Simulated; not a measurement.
# Cs2SnBr6 (Fm-3m): how G0W0 depends on its starting point

One-shot GW is not self-consistent; how far does the start matter for Cs2SnBr6 (Fm-3m)?

Main program and level: unnamed code; G0W0 on several functionals, plane waves, PAW.

In doubt: masses and optical values from hybrid runs of this build are listed as unsure (steps 3, 4), which bears on the screening that GW takes from such a start.

## (1) The starting structure

It takes space group Fm-3m (No. 225, cubic). Conventional cell: a = 10.827 Å, b = 10.827 Å, c = 10.827 Å, α = 90.00°, β = 90.00°, γ = 90.00°. Cs has 12 Br at 3.83 Å nearest. Sn has 6 Br at 2.61 Å nearest. Br has 1 Sn at 2.61 Å and 4 Cs at 3.83 Å nearest. Farther neighbours and most contacts between anions are not listed.

Geometry: measured lattice cell, ions relaxed with LDA; the structure entry is the Materials Project's. The runs that relaxed it are not among those shown. Spin-orbit coupling is left out unless a step names it. The default PAW set here is soft_2. Its files were made with PBE.

## (2) G0W0 on LDA

G0W0 replaces the xc potential by the self-energy, built once from these orbitals. Only a window of levels is corrected, while the sums run over the empty bands that the input names.

This step: G0W0 on LDA, plane waves, PAW.

input.yaml reads:

```yaml
crystal:
  lattice:
    - [0.0, 5.41325, 5.41325]
    - [5.41325, 0.0, 5.41325]
    - [5.41325, 5.41325, 0.0]
  atoms:
    - { symbol: Cs, position: [0.75, 0.75, 0.75] }
    - { symbol: Cs, position: [0.25, 0.25, 0.25] }
    - { symbol: Sn, position: [0.0, 0.0, 0.0] }
    - { symbol: Br, position: [0.2414846498, 0.2414846498, 0.7585153502] }
    - { symbol: Br, position: [0.7585153502, 0.7585153502, 0.2414846498] }
    - { symbol: Br, position: [0.7585153502, 0.2414846498, 0.2414846498] }
    - { symbol: Br, position: [0.2414846498, 0.7585153502, 0.2414846498] }
    - { symbol: Br, position: [0.2414846498, 0.7585153502, 0.7585153502] }
    - { symbol: Br, position: [0.7585153502, 0.2414846498, 0.7585153502] }
kpoints:
  mp_grid: { grid: [2, 2, 2] }
hamiltonian:
  xc: lda
scf:
  occupations: { method: fixed }
gw:
  n_empty_bands: 440
  ecut_chi: 72
  qp_bands: [v3, c3]
  qp_kpoints: band_edges
  screening: { model: contour_deformation }
```

Run with:

```console
$ dft run input.yaml --threads 24 --pin off --max-ram 82944MiB --backend cuda --events-out ev --progress --plain --runs-dir out --devices 1 --max-vram 78GiB
```

Numbers of over 12 decimals in the logs are rounded to 6 here.

The program printed:

```text
GPUs: using 1 of 1 available (devices: 1).
Engine: dft, aarch64-unknown-linux-gnu
Pseudopotentials: kind: paw
Pseudopotential: Cs, paw, valence charge 9, recommended cutoff 420 eV (normal), Cs.paw
Pseudopotential: Sn, paw, valence charge 14, recommended cutoff 420 eV (normal), Sn.paw
Pseudopotential: Br, paw, valence charge 7, recommended cutoff 420 eV (normal), Br.paw
Functional definition: SPW92
  exchange = slater_x
  correlation = pw_c
device memory: the entry about to start is reckoned to put 4.2 GiB on a device that reports 168.4 GiB free (of which the cap on the GPU budget leaves the run 78.0 GiB)
GPU FFT provider: cuFFT
GPU libraries: cuBLAS 13.8.1, cuFFT 12.4.0, cuSOLVER 12.3.2
GPU matrix products: emulated (plane waves: as basis.precision tells), large ones in fixed point in workspaces of 1.00 GiB
Crystal: 9 atoms, lattice volume = 317.252 Å³
Basis set: ecut = 420 eV, 6183 PW (Γ)
Bands: 46, of which v1, the nominal top of the filled ones, is band 37 counted from 1 (36 counted from 0)
Symmetry: 48 space group operations
Space group: Fm-3m (ITA 225), of the structure as read, at distance tolerance 6.8e-5 Å
k-points: 3 of 8
Non-local potential: Cs, projectors of the file, l = 0: 3, l = 1: 2, l = 2: 2, l = 3: 2
Non-local potential: Sn, projectors of the file, l = 0: 2, l = 1: 2, l = 2: 2, l = 3: 2
Non-local potential: Br, projectors of the file, l = 0: 2, l = 1: 2, l = 2: 2
PAW form: soft (Blöchl's): semilocal exchange-correlation on the pseudo side does not see the compensation charge
PAW frozen core: Cs, regenerated for the run's functional, and the local potential with it (the file was generated under x = pbe(κ = 0.804, μ = 0.219515), c = pbe(β = 0.066725))
PAW frozen core: Sn, regenerated for the run's functional, and the local potential with it (the file was generated under x = pbe(κ = 0.804, μ = 0.219515), c = pbe(β = 0.066725))
PAW frozen core: Br, regenerated for the run's functional, and the local potential with it (the file was generated under x = pbe(κ = 0.804, μ = 0.219515), c = pbe(β = 0.066725))
PAW one-centre angular grid: Cs, 194 points (default); XC on 64 Gauss nodes
PAW one-centre angular grid: Sn, 590 points (default); XC on 64 Gauss nodes
PAW one-centre angular grid: Br, 110 points (default); XC on 64 Gauss nodes
Initial density: superposition of atomic densities (neutral atoms: chi_scale 0, normalization atom), corrected by the library's trained network
Initial wavefunctions: pseudopotential atomic-orbital guess
GPU buffer pool allocated for 157464 grid points (all kernels)
GPU transforms: local potential and band sums: pruned to the plane-wave sphere, on 50×54×54
Functional: x = slater, c = lda
SCF iter   1: F=—  HF=-33063.498315 eV  |F-HF|=—  |Δ(HF+E_count)|=         —  Δρ=4.40e-3  dr2=3.60e-2  ethr=1.77e-3  ⟨swp⟩=5.0  Hψ=550  notcnv=0  defer=18
preconditioner: auto → Resta (q_TF=auto, 2.141 Å⁻¹)  ε∞=3.2  [insulator: Δε(μ)=1.169 eV  Ē_g=10.781 eV  n_scr=58 (ndim 8)  ℏωp=16.1 eV  f_vac=0.023  ε∞_Penn≈3.2]
SCF iter   2: F=—  HF=-33063.496059 eV  |F-HF|=—  |Δ(HF+E_count)|=   2.26e-3  Δρ=2.24e-3  dr2=1.08e-2  ethr=4.86e-5  ⟨swp⟩=3.0  Hψ=294  notcnv=0  defer=20
SCF iter   3: F=—  HF=-33063.494063 eV  |F-HF|=—  |Δ(HF+E_count)|=   2.00e-3  Δρ=3.34e-4  dr2=7.81e-4  ethr=1.46e-5  ⟨swp⟩=3.0  Hψ=212  notcnv=0  defer=20
SCF iter   4: F=—  HF=-33063.493924 eV  |F-HF|=—  |Δ(HF+E_count)|=   1.39e-4  Δρ=1.31e-4  dr2=6.86e-5  ethr=1.06e-6  ⟨swp⟩=2.0  Hψ=208  notcnv=0  defer=20
SCF iter   5: F=—  HF=-33063.493922 eV  |F-HF|=—  |Δ(HF+E_count)|=   1.47e-6  Δρ=2.96e-5  dr2=5.54e-6  ethr=9.27e-8  ⟨swp⟩=3.0  Hψ=246  notcnv=0  defer=18
SCF iter   6: F=—  HF=-33063.493923 eV  |F-HF|=—  |Δ(HF+E_count)|=   7.60e-7  Δρ=8.22e-6  dr2=3.43e-7  ethr=7.48e-9  ⟨swp⟩=2.0  Hψ=229  notcnv=0  defer=18
SCF iter   7: F=-33063.493923 eV  HF=-33063.493923 eV  |F-HF|=9.95e-9  |Δ(HF+E_count)|=   1.26e-7  Δρ=2.47e-6  dr2=3.24e-8  ethr=1.35e-10  ⟨swp⟩=17.3  Hψ=882  notcnv=0
SCF 1 converged in 7 iterations: F = -33063.493923 eV  dr2 = 3.24e-8
  greatest PAW one-centre occupation: 0.994 electrons in one spin orbital (limit 2), on the Sn atom at site 2 (counted from 0), in its partial waves of l = 2
device memory: the entry about to start is reckoned to put 5.3 GiB (of the 5.3 GiB reckoned in all, the device holds 0.1 GiB already) on a device that reports 168.3 GiB free (of which the cap on the GPU budget leaves the run 77.9 GiB)
NSCF: frozen V_eff on 3 k-points
the band table was solved once the SCF had ended and its energy, with any forces and stress, was formed, with the checks that follow a solve (619 applications of the Hamiltonian). They found nothing against the state; the energy, forces and stress were not computed again (output.eigenvalues in the input reference)
device memory: the entry about to start is reckoned to put 5.3 GiB on a device that reports 168.3 GiB free (of which the cap on the GPU budget leaves the run 78.0 GiB)
NSCF: frozen V_eff on 3 k-points
G₀W₀ screening: q 1/3
[... further progress lines ...]
device memory: the entry about to start is reckoned to put 1.3 GiB on a device that reports 168.2 GiB free (of which the cap on the GPU budget leaves the run 78.0 GiB)
NSCF: frozen V_eff on 1 k-points
device memory: the entry about to start is reckoned to put 1.3 GiB on a device that reports 168.2 GiB free (of which the cap on the GPU budget leaves the run 78.0 GiB)
NSCF: frozen V_eff on 1 k-points
SCF converged after 7 iterations
Free energy (F): -33063.493923 eV
Harris-Foulkes:  -33063.493923 eV  (|F-HF|=9.95e-9)
Internal energy: -33063.493923 eV  (E = F + TS)
E sigma→0 (E₀):  -33063.493923 eV
Fermi energy:    2.652272 eV
--- Per-component energies (eV) ---
  E_band       = -383.817549
  E_kinetic    = 1277.527249
  E_local      = -3611.619086  (includes V_loc(G=0)·N_el)
  E_nonlocal   = 470.177950
  E_hartree    = 1472.226272
  E_xc         = -2290.360074
  E_vxc        = -979.566772  (∫ρ·V_xc dr)
  E_paw        = -26771.756118  (= ΣΔE_a)
  E_vpaw       = -484.789720  (= ΣTr[D̂ρ^β])
  E_aug_tail   = -0.000005  (compensation charges beyond the density's cutoff)
  E_ewald      = -3611.895190
  E_core_change = 2.205079  (= ΣΔE_core)
  E_smearing   = -0.000000  (= −TS)
  E_closure    = 0.000000  (closes the sum)
  Σ components = -33063.493923   (vs F -33063.493923, Δ=0.00e0)
--- Band table (eV) ---
  k-point 0: bands = [... 33 lower, 2.2430, 2.6523, 2.6523, 2.6523, 3.8490, 7.4149, 7.6811, 7.6811, ... 5 higher]
  k-point 1: bands = [... 33 lower, 2.1984, 2.3585, 2.3982, 2.3982, 4.8070, 7.3404, 8.7285, 8.9406, ... 5 higher]
  k-point 2: bands = [... 33 lower, 1.9810, 1.9863, 1.9863, 2.6283, 5.0860, 8.5197, 8.5197, 8.8362, ... 5 higher]
--- G₀W₀: contour deformation, 6 samples at zero and on the imaginary axis and 2 off it, 8 q-points, 440 empty bands' worth ---
  eigenvalues of the whole cell's RPA ε∞ on this k-mesh (on a slab, of 1 + 4πα/V) = 4.1172, 4.1172, 4.1172; static W/v taken at q = 0 is 0.242884
  bands read: the sum over 477 bands ends inside a degenerate multiplet in 1 slot, whose members it reads at an even weight; the widest, k=0: bands 477 to 479 (counted from 1) at 1/3 each
  gw.qp_kpoints: band_edges: 3 of 3 stored k-points solved, in 1 pass; an edge of the gap read off the rows below is read off those points alone
  `?` marks the rows in doubt; gw_qp.tsv's column doubts and the gw_qp event give each row's grounds
    ik  band        ε_KS         Σx   Σc(E_QP)       V_xc       Z   E_QP_lin       E_QP  E_QP is
     0    35      2.6523   -20.0840     2.7828   -16.4979  0.7526     1.8171     1.8490  root
     0    36      2.6523   -20.0840     2.7828   -16.4979  0.7526     1.8171     1.8490  root
     0    37      2.6523   -20.0840     2.7828   -16.4979  0.7526     1.8171     1.8490  root
     0    38      3.8490   -11.0594    -2.8410   -14.9013  0.7834     4.9048     4.8499  root ?
     0    39      7.4149    -4.7558    -3.6621    -9.3183  0.8132     8.3558     8.3153  root
     0    40      7.6811    -7.2108    -3.8157   -12.0672  0.8123     8.8099     8.7217  root ?
     1    35      2.3585   -19.7155     2.8426   -16.0372  0.7492     1.4855     1.5227  root
     1    36      2.3982   -19.8460     2.6777   -16.4087  0.7504     1.6109     1.6387  root
     1    37      2.3982   -19.8460     2.6777   -16.4087  0.7504     1.6109     1.6387  root
     1    38      4.8070   -12.3794    -3.0468   -16.5291  0.7776     6.0091     5.9098  root ?
     1    39      7.3404    -7.2358    -3.7874   -12.0203  0.7908     8.3895     8.3375  root ?
     1    40      8.7285    -5.0250    -3.7856    -9.7635  0.8076     9.7334     9.6815  root
     2    35      1.9863   -19.3669     2.7784   -15.7945  0.7449     1.1587     1.1924  root
     2    36      1.9863   -19.3669     2.7784   -15.7945  0.7449     1.1587     1.1924  root
     2    37      2.6283   -20.0037     2.7717   -16.4289  0.7525     1.7932     1.8252  root
     2    38      5.0860   -12.8599    -3.1157   -17.1032  0.7752     6.3344     6.2136  root ?
     2    39      8.5197    -8.5580    -4.1609   -13.8409  0.7773     9.7683     9.6416  root ?
     2    40      8.5197    -8.5580    -4.1609   -13.8409  0.7773     9.7683     9.6416  root ?
```

The job ended after 2.3 s (1 × NVIDIA GB200 (shared by 2 runs) with 24 threads of Arm Neoverse V2, shared host; peak memory 1.5 GiB).

Numbers from this step:

```
bands summed                                 : 477
RPA ε∞ on this mesh (eigenvalues)            : 4.117, 4.117, 4.117
plane waves in the screening matrix          : 459
q-points in the mesh                         : 8
G0W0 gap on the mesh                         : 3.001 eV
k of the valence top                         : 0, 0, 0
k of the conduction bottom                   : 0, 0, 0
starting gap on the mesh                     : 1.197 eV
Z at the valence top                         : 0.7526
Z at the conduction bottom                   : 0.7834
least direct G0W0 gap on the computed points : 3.001 eV
```

The gap on the mesh goes from 1.20 eV to 3.00 eV, a correction of +1.80 eV. The program marks an edge row as in doubt. Between the two edge states, bare exchange in place of the xc potential would open the gap by 7.43 eV, and correlation takes back 5.62 eV.

## (3) G0W0 on HSE06

One-shot GW remembers its start. Another functional's orbitals and levels show by how much.

This step: G0W0 on HSE06, plane waves, PAW.

Changes to input.yaml since step 2:

```diff
@@ -18,3 +18,3 @@
 hamiltonian:
-  xc: lda
+  xc: hse06
 scf:
```

The program printed:

```text
GPUs: using 1 of 1 available (devices: 1).
[...]
davidson cushion auto → on  (no smearing: the cushion is to keep the highest requested band from converging to the state above it; pin scf.eigensolver.cushion to override)
[...]
Crystal: 9 atoms, lattice volume = 317.252 Å³
Basis set: ecut = 420 eV, 6183 PW (Γ)
Bands: 46, of which v1, the nominal top of the filled ones, is band 37 counted from 1 (36 counted from 0)
Symmetry: 48 space group operations
[...]
k-points: 3 of 8
[...]
SCF iter   1: F=—  HF=-34075.923398 eV  |F-HF|=—  |Δ(HF+E_count)|=         —  Δρ=1.15e-3  dr2=5.24e-3  ethr=1.77e-3  ⟨swp⟩=15.0  Hψ=712  notcnv=0
[...]
SCF iter   2: F=—  HF=-34075.926890 eV  |F-HF|=—  |Δ(HF+E_count)|=   3.49e-3  Δρ=4.00e-4  dr2=9.47e-4  ethr=7.08e-6  ⟨swp⟩=10.3  Hψ=586  notcnv=0  defer=4
[...]
SCF iter   4: F=-34075.926928 eV  HF=-34075.926914 eV  |F-HF|=1.34e-5  |Δ(HF+E_count)|=   2.06e-5  Δρ=1.07e-4  dr2=3.31e-5  ethr=3.25e-7  ⟨swp⟩=3.3  Hψ=338  notcnv=0
SCF 1 stopped early in 4 iterations: F = -34075.926928 eV  dr2 = 3.31e-5
[...]
Free energy (F): -34101.732994 eV
Frozen-core exchange: fock
[...]
Internal energy: -34101.732994 eV  (E = F + TS)
E sigma→0 (E₀):  -34101.732994 eV
Fermi energy:    2.060739 eV
[...]
--- Band table (eV) ---
  k-point 0: bands = [... 33 lower, 1.6769, 2.0607, 2.0607, 2.0607, 4.5480, 8.4414, 8.5757, 8.5757]
  k-point 1: bands = [... 33 lower, 1.6257, 1.7570, 1.8447, 1.8447, 5.5127, 8.2335, 9.7262, 9.8777]
  k-point 2: bands = [... 33 lower, 1.4091, 1.4091, 1.5406, 2.0399, 5.7990, 9.4477, 9.4477, 9.7761]
  guard bands above this table: 5 of the run's 46 bands. The solve was not asked for them (output.publish_guard_bands: true or output.eigenvalues: true publishes all)
[...]
0    35      2.0607   -20.0908     2.4077   -17.1150  0.8032     1.4880     1.4927  root
     0    36      2.0607   -20.0908     2.4077   -17.1150  0.8032     1.4880     1.4927  root
     0    37      2.0607   -20.0908     2.4077   -17.1150  0.8032     1.4880     1.4927  root
     0    38      4.5480   -10.7080    -2.6659   -14.1451  0.8330     5.3238     5.3192  root
     0    39      8.4414    -4.6000    -3.2681    -8.2628  0.8556     8.8376     8.8361  root
     0    40      8.5757    -6.9828    -3.3946   -11.0339  0.8371     9.2380     9.2322  root
     1    35      1.7570   -19.7582     2.4498   -16.7057  0.8008     1.1488     1.1543  root
     1    36      1.8447   -19.9083     2.2984   -17.0733  0.8024     1.3039     1.3080  root
[...]
2    37      2.0399   -20.0292     2.4002   -17.0588  0.8032     1.4650     1.4696  root
     2    38      5.7990   -12.3616    -2.8333   -16.1560  0.8257     6.7688     6.7601  root
     2    39      9.4477    -8.2138    -3.6224   -12.6192  0.8227    10.2150    10.2306  root
     2    40      9.4477    -8.2138    -3.6224   -12.6192  0.8227    10.2150    10.2306  root
```

Elapsed: 14 s, on 1 × NVIDIA GB200 (shared by 2 runs) with 24 threads; peak memory 1.6 GiB; 65 s of CPU time.

This step gave:

```
bands summed                                 : 477
RPA ε∞ on this mesh (eigenvalues)            : 3.026, 3.026, 3.026
plane waves in the screening matrix          : 459
q-points in the mesh                         : 8
G0W0 gap on the mesh                         : 3.827 eV
k of the valence top                         : 0, 0, 0
k of the conduction bottom                   : 0, 0, 0
starting gap on the mesh                     : 2.487 eV
Z at the valence top                         : 0.8032
Z at the conduction bottom                   : 0.8330
least direct G0W0 gap on the computed points : 3.827 eV
```

Against the run with 2×2×2 mesh, 440 empty bands, screening to 72 eV on LDA, the gap moves by +0.83 eV, while the start moved by +1.29 eV.

## (4) G0W0 on PBE0

This step: G0W0 on PBE0, plane waves, PAW.

Changes to input.yaml since step 3:

```diff
@@ -18,3 +18,3 @@
 hamiltonian:
-  xc: hse06
+  xc: pbe0
 scf:
```

The program printed:

```text
GPUs: using 1 of 1 available (devices: 1).
[...]
Crystal: 9 atoms, lattice volume = 317.252 Å³
Basis set: ecut = 420 eV, 6183 PW (Γ)
Bands: 46, of which v1, the nominal top of the filled ones, is band 37 counted from 1 (36 counted from 0)
Symmetry: 48 space group operations
[...]
k-points: 3 of 8
[...]
1    35      1.3678   -19.7539     2.3102   -17.0866  0.8162     1.0092     1.0106  root
     1    36      1.4616   -19.9107     2.1651   -17.4582  0.8177     1.1733     1.1742  root
[...]
2    37      1.6549   -20.0267     2.2658   -17.4370  0.8181     1.3299     1.3311  root
     2    38      6.1571   -12.3344    -2.7474   -15.7735  0.8393     6.8519     6.8488  root
     2    39      9.8121    -8.1947    -3.5111   -12.2291  0.8389    10.3400    10.3354  root
     2    40      9.8121    -8.1947    -3.5111   -12.2291  0.8389    10.3400    10.3354  root
[key lines of the parts left out:]
Free energy (F): -34098.472801 eV
Fermi energy:    1.674891 eV
```

Run time: 14 s. Hardware: 1 × NVIDIA GB200 (shared by 2 runs) with 24 threads; peak memory 1.7 GiB; 60 s of CPU time.

Numbers from this step:

```yaml
bands_summed: 477
rpa_eps_infinity_on_this_mesh_eigenvalues: 2.854, 2.854, 2.854
plane_waves_in_the_screening_matrix: 459
g0w0_gap_on_the_mesh: 4.040 eV
k_of_the_valence_top: 0, 0, 0
k_of_the_conduction_bottom: 0, 0, 0
starting_gap_on_the_mesh: 3.209 eV
least_direct_g0w0_gap_on_the_computed_points: 4.040 eV
```

Against the run with 2×2×2 mesh, 440 empty bands, screening to 72 eV on HSE06, the gap moves by +0.21 eV, while the start moved by +0.72 eV.

## (5) The starts together

All on the 2×2×2 mesh with 440 empty bands and screening to 72 eV. Times are wall times on 1 × NVIDIA GB200 (shared by 2 runs) with 24 threads of Arm Neoverse V2, shared host, good to a factor of about two.

```
start  starting gap (eV)  shift (eV)  G0W0 gap (eV)  RPA ε∞ (harmonic mean)  Z (valence, conduction)   time
  LDA               1.20       +1.80           3.00                    4.12               0.75, 0.78  2.3 s
HSE06               2.49       +1.34           3.83                    3.03               0.80, 0.83   14 s
 PBE0               3.21       +0.83           4.04                    2.85               0.82, 0.85   14 s
```

The parts of the quasiparticle energy at the two band edges (eV; QP = start + Σx + Σc − Vxc):

```
  run               edge  start      Σx     Σc     Vxc     Z    QP
  LDA        valence top   2.65  -20.08   2.78  -16.50  0.75  1.85
  LDA  conduction bottom   3.85  -11.06  -2.84  -14.90  0.78  4.85
HSE06        valence top   2.06  -20.09   2.41  -17.11  0.80  1.49
HSE06  conduction bottom   4.55  -10.71  -2.67  -14.15  0.83  5.32
 PBE0        valence top   1.67  -20.09   2.27  -17.49  0.82  1.35
 PBE0  conduction bottom   4.88  -10.68  -2.59  -13.78  0.85  5.39
```

For a hybrid start, Vxc holds its share of exact exchange.

## (6) Results

- G0W0@LDA: 3.00 eV (start 1.20 eV)
- G0W0@HSE06: 3.83 eV (start 2.49 eV)
- G0W0@PBE0: 4.04 eV (start 3.21 eV)
- known limits: not at the basis limit; no spin-orbit coupling; coarse k mesh

**Reading.** The starting gaps span 2.01 eV and the G0W0 gaps 1.04 eV. Between LDA and PBE0, 1.04 eV of the 2.01 eV survives, 52 %. PBE0 screens less than LDA (ε∞ 2.85 against 4.12). Of the 1.04 eV by which its G0W0 gap is higher, the correlation part gives +0.76 eV, and exchange with the one-particle terms, which follow the orbitals, +0.28 eV. The smallest correction, +0.83 eV, is on PBE0, the start nearest to reproducing itself. Bands and cutoff are finite, so the gap is not at the basis limit. The miss can reach some tenths of an eV and take either sign; the mesh is an error of its own. The 2×2×2 mesh is coarse for this cell (its supercell is 15 Å along the shortest edge). The RPA ε∞ on it, from the LDA start, is 4.12; such meshes misread the long-range screening, most where the gap is narrow. The program warns that the mesh is coarse for exact exchange, which bears on the hybrid start's gap. The many-body steps are scalar-relativistic: spin-orbit coupling is not in them. The program marks a band-edge row as in doubt, so the gap is less sure than its digits.

[Paths, hosts, dates, memory and timing lines, banners, echoed tables and standing remarks are left out of the program output.]

[Logs are printed without paths, hosts, clocks, repeated set-up lines and the standing remarks that a program may print on its own settings, such as how far it seeks lower states.]

[Runs of the session that timed out or met a known fault of the program may be left out.]

[Cells called generated may have been cut or substituted from an entry of the Crystallography Open Database or the Materials Project.]

[Hosts, paths, dates, database ids (printed as entryN), source tags and the programs' standing remarks are cut or masked in the printed files.]
